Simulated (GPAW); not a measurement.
```cif
data_nai
_symmetry_space_group_name_H-M 'Fm-3m'
_symmetry_Int_Tables_number 225
_cell_length_a 6.4728
_cell_length_b 6.4728
_cell_length_c 6.4728
_cell_angle_alpha 90.000
_cell_angle_beta 90.000
_cell_angle_gamma 90.000
_cell_volume 271.19
loop_
_atom_site_label
_atom_site_type_symbol
_atom_site_symmetry_multiplicity
_atom_site_Wyckoff_symbol
_atom_site_fract_x
_atom_site_fract_y
_atom_site_fract_z
_atom_site_occupancy
I1 I 4 b 0.50000 0.00000 0.00000 1
Na1 Na 4 a 0.00000 0.00000 0.00000 1
_calc_subject 'Optical response of NaI'
_calc_method 'DFT, LDA, plane-wave PAW (GPAW data sets), scalar-relativistic, RPA, optical limit (and 2 further levels or steps)'
_calc_program 'GPAW 26.7.0'
_calc_settings_of_one_run 'response mesh 16×16×16, line width 0.1 eV, local field cutoff 50 eV, cutoff 450 eV, RPA kernel'
_calc_cost '3 runs, 4.9 min in all on 1 thread of Arm Neoverse V1, shared host (the runs of this entry)'
_calc_notes 'Excitons and phonon-assisted transitions are missing; LDA gaps are as a rule too small, which pulls the onset down and ε∞ up. Distinct maxima of Im ε, read by a parabola through the highest points, lie at 5.94 eV (5.7), 7.47 eV (3.7) and 8.36 eV (3.5). Spin-orbit coupling is left out although heavy atoms are present.'
_calc_electronic_dielectric_constant_eps_infinity_mean_over_x_y_and_z_by_symmetry_where_fewer_were_run_rpa '3.19'
_calc_main_peak_of_im_epsilon_first_axis '5.94 eV'
_calc_centre_of_weight_of_the_strongest_loss_peak_in_the_window_first_axis '13.5 eV'
```

[Machine, clock and banner lines and Python warnings are left out of the logs.]

[Logs are printed without paths, hosts, clocks, repeated set-up lines and the standing remarks that a program may print on its own settings, such as how far it seeks lower states.]

[Hosts, paths, dates, database ids (printed as entryN), source tags and the programs' standing remarks are cut or masked in the printed files.]
